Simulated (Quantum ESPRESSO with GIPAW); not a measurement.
# From a shielding tensor to span, skew and asymmetry: 17O in TiOF2

A GIPAW calculation (PBEsol, plane-wave PAW, Quantum ESPRESSO with GIPAW in a patched development version; no macroscopic shape term) gives this shielding tensor, in ppm and Cartesian axes, for one O site of TiOF2 (atom 7; bound to Ti2; site symmetry mmm):

```
  -1025.79        0.00        0.00
      0.00      221.87        0.00
      0.00        0.00     -964.54
```

The cell is the P4_2/mmc form of a database entry, atoms relaxed, static and at 0 K.

**Task.** Find the isotropic shielding, the principal values, span and skew, and the reduced anisotropy and asymmetry.

1. The isotropic value is a third of the trace: (-1025.79 + 221.87 − 964.54) / 3 = -589.5 ppm.

2. Line positions depend to first order on the symmetric part alone, (σ + σᵀ)/2, which here differs from the tensor by rounding at most. Less the isotropic value it is

```
   -436.30        0.00        0.00
      0.00      811.36        0.00
      0.00        0.00     -375.05
```

3. For this traceless matrix D, let p = tr(D²)/6 = 164888 and q = det(D)/2 = 66383993. With φ = arccos(q / p^(3/2)) / 3 = 2.50°, the eigenvalues are 2√p cos(φ + 120°·m): 811.4, -375.1 and -436.3. So σ11 = -1025.8, σ22 = -964.5 and σ33 = 221.9 ppm.

4. Span Ω = σ33 − σ11 = 1247.7 ppm. Skew κ = 3(σ_iso − σ22)/Ω = 0.90.

5. In the Haeberlen order, zz is the value farthest from σ_iso (221.9), yy the nearest (-964.5). The reduced anisotropy is σ_zz − σ_iso = 811.4 ppm and η = (σ_yy − σ_xx)/(σ_zz − σ_iso) = 0.08.

6. From the shielding alone, a static powder pattern of a rigid site is 1247.7 ppm wide, with its peak 1186.4 ppm from the most shielded edge; the quadrupolar coupling of this nucleus reshapes it and can swamp it.

Measured cost of this study's runs, whether or not they are used above (PBEsol, TiOF2, 8 atoms, k-mesh 7×7×4, cutoff 60 Ry), all on 4 MPI ranks of Arm Neoverse V1, shared host:

| program | run | wall time |
| --- | --- | --- |
| Quantum ESPRESSO | SCF | 1.8 min |
| Quantum ESPRESSO's gipaw.x | NMR shieldings | 14 min |

Each time is that of one step. Some steps read the files of earlier runs, which need not all be listed here.

[Banner, clock, file and message-heading lines were taken out of the pw.x and gipaw.x logs.]

[Logs are printed without paths, hosts, clocks, repeated set-up lines and the standing remarks that a program may print on its own settings, such as how far it seeks lower states.]

[Hosts, paths, dates, database ids (printed as entryN), source tags and the programs' standing remarks are cut or masked in the printed files.]

[This study's Quantum ESPRESSO runs used a patched development version (8.0dev).]
